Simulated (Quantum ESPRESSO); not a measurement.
## Band extrema and thermoelectric coefficients of LiF

How do electrons and holes move in LiF? Find the band edges, their curvature and the transport coefficients against doping.

Program: Quantum ESPRESSO 7.5. Level of theory: DFT LDA, scalar-relativistic, plane waves, PseudoDojo stringent norm-conserving pseudopotentials. Results are calculated unless marked as measured.

**1. The structure**

The structure is hexagonal, space group P6_3mc (No. 186). Conventional cell: a = 3.061 Å, b = 3.061 Å, c = 4.807 Å, α = 90.00°, β = 90.00°, γ = 120.00°. Li has 4 F at 1.85 to 1.86 Å nearest. Nearest to F lie 4 Li at 1.85 to 1.86 Å. Farther neighbours and most contacts between anions are not listed.

**2. A first look on a coarse mesh**

A coarse mesh with broad smearing shows cheaply whether there is a gap and how far the cell is from rest. The later settings follow from it.

probe.in

```
&CONTROL
  calculation = 'scf'
  prefix      = 'x'
  outdir      = './tmp'
  pseudo_dir  = './pseudo'
  tprnfor     = .true.
  tstress     = .true.
  verbosity   = 'high'
/
&SYSTEM
  ibrav       = 0
  nat         = 4
  ntyp        = 2
  ecutwfc     = 96.0
  occupations = 'smearing'
  smearing    = 'gaussian'
  degauss     = 0.01
/
&ELECTRONS
  conv_thr         = 1.0d-07
  mixing_beta      = 0.7
  electron_maxstep = 100
/
ATOMIC_SPECIES
 Li      6.9400  Li.upf
 F      18.9984  F.upf
CELL_PARAMETERS angstrom
     3.060940087    0.000000000    0.000000000
    -1.530470043    2.650851875    0.000000000
     0.000000000    0.000000000    4.807325000
ATOMIC_POSITIONS crystal
 Li     0.333333333   0.666666667   0.381154000
 Li     0.666666667   0.333333333   0.881154000
 F      0.333333333   0.666666667   0.993844000
 F      0.666666667   0.333333333   0.493844000
K_POINTS automatic
 6 6 4 0 0 0
```

The run is started by

```console
$ OMP_NUM_THREADS=1 mpirun -n 4 pw.x -nk 4 -in probe.in > probe.out
```

What it wrote:

```text
Program PWSCF v.7.5

     This program is part of the open-source Quantum ESPRESSO suite
     for quantum simulation of materials; please cite
         "P. Giannozzi et al., J. Phys.:Condens. Matter 21 395502 (2009);
         "P. Giannozzi et al., J. Phys.:Condens. Matter 29 465901 (2017);
         "P. Giannozzi et al., J. Chem. Phys. 152 154105 (2020);
     in publications or presentations arising from this work. More details at

     Message from routine setup:
     using ibrav=0 with symmetry is DISCOURAGED, use correct ibrav instead

     G-vector sticks info
     --------------------
     sticks:   dense  smooth     PW     G-vecs:    dense   smooth      PW
     Sum         889     889    253                33417    33417    5227

     Using Slab Decomposition

     bravais-lattice index     =            0
     lattice parameter (alat)  =       5.7843  a.u.
     unit-cell volume          =     263.2330 (a.u.)^3
     number of atoms/cell      =            4
     number of atomic types    =            2
     number of electrons       =        20.00
     number of Kohn-Sham states=           14
     kinetic-energy cutoff     =      96.0000  Ry
     charge density cutoff     =     384.0000  Ry
     scf convergence threshold =      1.0E-07
     mixing beta               =       0.7000
     number of iterations used =            8  plain     mixing
     Exchange-correlation= SLA  PW   NOGX NOGC
                           (   1   4   0   0   0   0   0)

     celldm(1)=   5.784338  celldm(2)=   0.000000  celldm(3)=   0.000000
     celldm(4)=   0.000000  celldm(5)=   0.000000  celldm(6)=   0.000000

     crystal axes: (cart. coord. in units of alat)
               a(1) = (   1.000000   0.000000   0.000000 )
               a(2) = (  -0.500000   0.866025   0.000000 )
               a(3) = (   0.000000   0.000000   1.570539 )

     reciprocal axes: (cart. coord. in units 2 pi/alat)
               b(1) = (  1.000000  0.577350 -0.000000 )
               b(2) = (  0.000000  1.154701  0.000000 )
               b(3) = (  0.000000 -0.000000  0.636724 )

     PseudoPot. # 1 for Li read from file:
     ./pseudo/Li.upf
     Pseudo is Norm-conserving, Zval =  3.0
     Using radial grid of 1944 points,  4 beta functions with:
                l(1) =   0
                l(2) =   0
                l(3) =   1
                l(4) =   1

     PseudoPot. # 2 for F  read from file:
     ./pseudo/F.upf
     Pseudo is Norm-conserving + core correction, Zval =  7.0
     Using radial grid of  824 points,  5 beta functions with:
                l(1) =   0
                l(2) =   0
                l(3) =   1
                l(4) =   1
                l(5) =   2

     atomic species   valence    mass     pseudopotential
     Li                3.00     6.94000     Li( 1.00)
     F                 7.00    18.99840     F ( 1.00)

     12 Sym. Ops. (no inversion) found ( 6 have fractional translation)

                                    s                        frac. trans.

      isym =  1     identity

 cryst.   s( 1) = (     1          0          0      )
                  (     0          1          0      )
                  (     0          0          1      )

 cart.    s( 1) = (  1.0000000 -0.0000000  0.0000000 )
                  (  0.0000000  1.0000000  0.0000000 )
                  (  0.0000000  0.0000000  1.0000000 )

      isym =  2     180 deg rotation - cart. axis [0,0,1]

 cryst.   s( 2) = (    -1          0          0      )    f =(  0.0000000 )
                  (     0         -1          0      )       (  0.0000000 )
                  (     0          0          1      )       ( -0.5000000 )

 cart.    s( 2) = ( -1.0000000  0.0000000  0.0000000 )    f =(  0.0000000 )
                  (  0.0000000 -1.0000000  0.0000000 )       (  0.0000000 )
                  (  0.0000000  0.0000000  1.0000000 )       ( -0.7852694 )

      isym =  3      60 deg rotation - cryst. axis [0,0,1]

 cryst.   s( 3) = (     1          1          0      )    f =(  0.0000000 )
                  (    -1          0          0      )       (  0.0000000 )
                  (     0          0          1      )       ( -0.5000000 )

 cart.    s( 3) = (  0.5000000 -0.8660254  0.0000000 )    f =(  0.0000000 )
                  (  0.8660254  0.5000000  0.0000000 )       (  0.0000000 )
                  (  0.0000000  0.0000000  1.0000000 )       ( -0.7852694 )

      isym =  4      60 deg rotation - cryst. axis [0,0,-1]

 cryst.   s( 4) = (     0         -1          0      )    f =(  0.0000000 )
                  (     1          1          0      )       ( -0.0000000 )
                  (     0          0          1      )       ( -0.5000000 )

 cart.    s( 4) = (  0.5000000  0.8660254  0.0000000 )    f =(  0.0000000 )
                  ( -0.8660254  0.5000000  0.0000000 )       ( -0.0000000 )
                  (  0.0000000  0.0000000  1.0000000 )       ( -0.7852694 )

      isym =  5     120 deg rotation - cryst. axis [0,0,1]

 cryst.   s( 5) = (     0          1          0      )
                  (    -1         -1          0      )
                  (     0          0          1      )

 cart.    s( 5) = ( -0.5000000 -0.8660254  0.0000000 )
                  (  0.8660254 -0.5000000  0.0000000 )
                  (  0.0000000  0.0000000  1.0000000 )

      isym =  6     120 deg rotation - cryst. axis [0,0,-1]

 cryst.   s( 6) = (    -1         -1          0      )
                  (     1          0          0      )
                  (     0          0          1      )

 cart.    s( 6) = ( -0.5000000  0.8660254  0.0000000 )
                  ( -0.8660254 -0.5000000  0.0000000 )
                  (  0.0000000  0.0000000  1.0000000 )

      isym =  7     inv. 180 deg rotation - cart. axis [0,1,0]

 cryst.   s( 7) = (     1          0          0      )    f =(  0.0000000 )
                  (    -1         -1          0      )       (  0.0000000 )
                  (     0          0          1      )       ( -0.5000000 )

 cart.    s( 7) = (  1.0000000 -0.0000000  0.0000000 )    f =(  0.0000000 )
                  (  0.0000000 -1.0000000  0.0000000 )       (  0.0000000 )
                  (  0.0000000  0.0000000  1.0000000 )       ( -0.7852694 )

      isym =  8     inv. 180 deg rotation - cart. axis [1,0,0]

 cryst.   s( 8) = (    -1          0          0      )
                  (     1          1          0      )
                  (     0          0          1      )

 cart.    s( 8) = ( -1.0000000  0.0000000  0.0000000 )
                  (  0.0000000  1.0000000  0.0000000 )
                  (  0.0000000  0.0000000  1.0000000 )

[...]
occupation numbers
[...]
k = 0.0000-0.5774 0.0000 (  4170 PWs)   bands (ev):

[...]
occupation numbers
[...]
k = 0.0000-0.5774 0.1592 (  4168 PWs)   bands (ev):

[...]
occupation numbers
[...]
k = 0.0000-0.5774-0.3184 (  4204 PWs)   bands (ev):

[...]
occupation numbers
[...]
k = 0.1667 0.2887 0.0000 (  4179 PWs)   bands (ev):

[...]
occupation numbers
[...]
k = 0.1667 0.2887 0.1592 (  4186 PWs)   bands (ev):

[...]
occupation numbers
[...]
k = 0.1667 0.2887-0.3184 (  4172 PWs)   bands (ev):

[...]
occupation numbers
[...]
k = 0.1667 0.4811 0.0000 (  4186 PWs)   bands (ev):

[...]
occupation numbers
[...]
k = 0.1667 0.4811 0.1592 (  4195 PWs)   bands (ev):

[...]
occupation numbers
[...]
k = 0.1667 0.4811-0.3184 (  4186 PWs)   bands (ev):

   -40.3388 -40.3388 -19.9798 -19.9798  -2.9431  -2.9431  -2.2424  -2.2424
[...]
occupation numbers
     1.0000   1.0000   1.0000   1.0000   1.0000   1.0000   1.0000   1.0000
[...]
k = 0.3333 0.5774 0.0000 (  4191 PWs)   bands (ev):

   -40.3352 -40.3352 -19.9637 -19.9637  -3.3756  -2.4312  -2.4312  -2.2681
[...]
occupation numbers
     1.0000   1.0000   1.0000   1.0000   1.0000   1.0000   1.0000   1.0000
     1.0000   1.0000   0.0000   0.0000   0.0000   0.0000

          k = 0.3333 0.5774 0.1592 (  4203 PWs)   bands (ev):

   -40.3352 -40.3352 -19.9655 -19.9655  -3.2287  -2.5129  -2.5129  -2.4477
    -1.7062  -1.7062  10.7206  11.5151  12.4540  12.4540

     occupation numbers
     1.0000   1.0000   1.0000   1.0000   1.0000   1.0000   1.0000   1.0000
     1.0000   1.0000   0.0000   0.0000   0.0000   0.0000

          k = 0.3333 0.5774-0.3184 (  4200 PWs)   bands (ev):

   -40.3352 -40.3352 -19.9673 -19.9673  -2.8544  -2.8544  -2.5741  -2.5741
    -1.5964  -1.5964  11.0476  11.0476  12.0520  12.0520

     occupation numbers
     1.0000   1.0000   1.0000   1.0000   1.0000   1.0000   1.0000   1.0000
     1.0000   1.0000   0.0000   0.0000   0.0000   0.0000

     the Fermi energy is     3.4371 ev

!    total energy              =    -127.70366129 Ry
     estimated scf accuracy    <          1.5E-10 Ry
     smearing contrib. (-TS)   =      -0.00000000 Ry
     internal energy E=F+TS    =    -127.70366129 Ry

     The total energy is F=E-TS. E is the sum of the following terms:
     one-electron contribution =     -64.18245402 Ry
     hartree contribution      =      39.01185718 Ry
     xc contribution           =     -28.42631827 Ry
     ewald contribution        =     -74.10674617 Ry

     convergence has been achieved in   8 iterations

     Forces acting on atoms (cartesian axes, Ry/au):

     atom    1 type  1   force =     0.00000000    0.00000000   -0.00037800
     atom    2 type  1   force =     0.00000000    0.00000000   -0.00037800
     atom    3 type  2   force =     0.00000000   -0.00000000    0.00037800
     atom    4 type  2   force =     0.00000000    0.00000000    0.00037800
     The non-local contrib.  to forces
     atom    1 type  1   force =    -0.00000000   -0.00000000    0.00442040
     atom    2 type  1   force =     0.00000000   -0.00000000    0.00442040
     atom    3 type  2   force =     0.00000000    0.00000000    0.01511282
     atom    4 type  2   force =     0.00000000   -0.00000000    0.01511282
     The ionic contribution  to forces
     atom    1 type  1   force =     0.00000001   -0.00000001    0.06976008
     atom    2 type  1   force =    -0.00000001    0.00000001    0.06976008
     atom    3 type  2   force =     0.00000001   -0.00000001   -0.06976008
     atom    4 type  2   force =    -0.00000001    0.00000001   -0.06976008
     The local contribution  to forces
     atom    1 type  1   force =     0.00000004   -0.00000002   -0.07455838
     atom    2 type  1   force =    -0.00000012    0.00000007   -0.07455836
     atom    3 type  2   force =     0.00000010   -0.00000006    0.05526865
     atom    4 type  2   force =    -0.00000029    0.00000017    0.05526864
     The core correction contribution to forces
[...]
The Hubbard contrib.    to forces
     atom    1 type  1   force =     0.00000000    0.00000000    0.00000000
     atom    2 type  1   force =     0.00000000    0.00000000    0.00000000
     atom    3 type  2   force =     0.00000000    0.00000000    0.00000000
     atom    4 type  2   force =     0.00000000    0.00000000    0.00000000
     The SCF correction term to forces
     atom    1 type  1   force =     0.00000000   -0.00000000   -0.00000017
     atom    2 type  1   force =    -0.00000000    0.00000000   -0.00000017
     atom    3 type  2   force =     0.00000000   -0.00000000    0.00000268
     atom    4 type  2   force =    -0.00000000    0.00000000    0.00000268

     Total force =     0.000756     Total SCF correction =     0.000004

     Computing stress (Cartesian axis) and pressure

          total   stress  (Ry/bohr**3)                   (kbar)     P=      -31.02
  -0.00020122   0.00000000   0.00000000          -29.60        0.00        0.00
   0.00000000  -0.00020122   0.00000000            0.00      -29.60        0.00
   0.00000000   0.00000000  -0.00023008            0.00        0.00      -33.85

     kinetic stress (kbar)  32556.51     -0.00      0.00
                               -0.00  32556.51     -0.00
                                0.00     -0.00  32574.14

     local   stress (kbar) -10534.35     -0.00     -0.00
                               -0.00 -10534.35      0.00
                               -0.00      0.00 -11439.40

     nonloc. stress (kbar) -10406.92      0.00      0.00
                                0.00 -10406.92     -0.00
                                0.00     -0.00 -10408.01

     hartree stress (kbar)   7112.60      0.00     -0.00
                                0.00   7112.60      0.00
                               -0.00      0.00   7576.18

     exc-cor stress (kbar)  -2834.18      0.00      0.00
                                0.00  -2834.18      0.00
                                0.00      0.00  -2834.18

     corecor stress (kbar)  -1978.42     -0.00      0.00
                               -0.00  -1978.42     -0.00
                                0.00     -0.00  -1978.43

     ewald   stress (kbar) -13944.83      0.00     -0.00
                                0.00 -13944.83      0.00
                               -0.00      0.00 -13524.13

     hubbard stress (kbar)      0.00      0.00      0.00
                                0.00      0.00      0.00
                                0.00      0.00      0.00

     DFT-D   stress (kbar)      0.00      0.00      0.00
[...]
XDM     stress (kbar)      0.00      0.00      0.00
[...]
dft-nl  stress (kbar)      0.00      0.00      0.00
                                0.00      0.00      0.00
                                0.00      0.00      0.00

     TS-vdW  stress (kbar)      0.00      0.00      0.00
                                0.00      0.00      0.00
                                0.00      0.00      0.00

     MDB     stress (kbar)      0.00      0.00      0.00
                                0.00      0.00      0.00
                                0.00      0.00      0.00

     3D-RISM stress (kbar)      0.00      0.00      0.00
                                0.00      0.00      0.00
                                0.00      0.00      0.00

     Writing all to output data dir ./tmp/x.save/ :
     XML data file, charge density, pseudopotentials, collected wavefunctions

   JOB DONE.
```

Run time: 5.3 s. Hardware: 4 MPI ranks of Arm Neoverse V1, shared host; peak memory 0.08 GiB.

A gap read on the k-mesh alone can miss the band edges.

Numbers from this step:

```
free energy                  : -1737.4968 eV
energy per atom              : -434.3742 eV
volume per atom              : 9.752 Å³
pressure                     : -3.102 GPa
gap on the ground-state mesh : 7.629 eV
```

The cell starts stretched (-3.1 GPa), and the mesh shows a gap of 7.63 eV.

(Part 1 of 5 ends here.)

[Launcher and loader lines and one remark on files are left out of these logs.]

[Logs are printed without paths, hosts, clocks, repeated set-up lines and the standing remarks that a program may print on its own settings, such as how far it seeks lower states.]

[Hosts, paths, dates, database ids (printed as entryN), source tags and the programs' standing remarks are cut or masked in the printed files.]
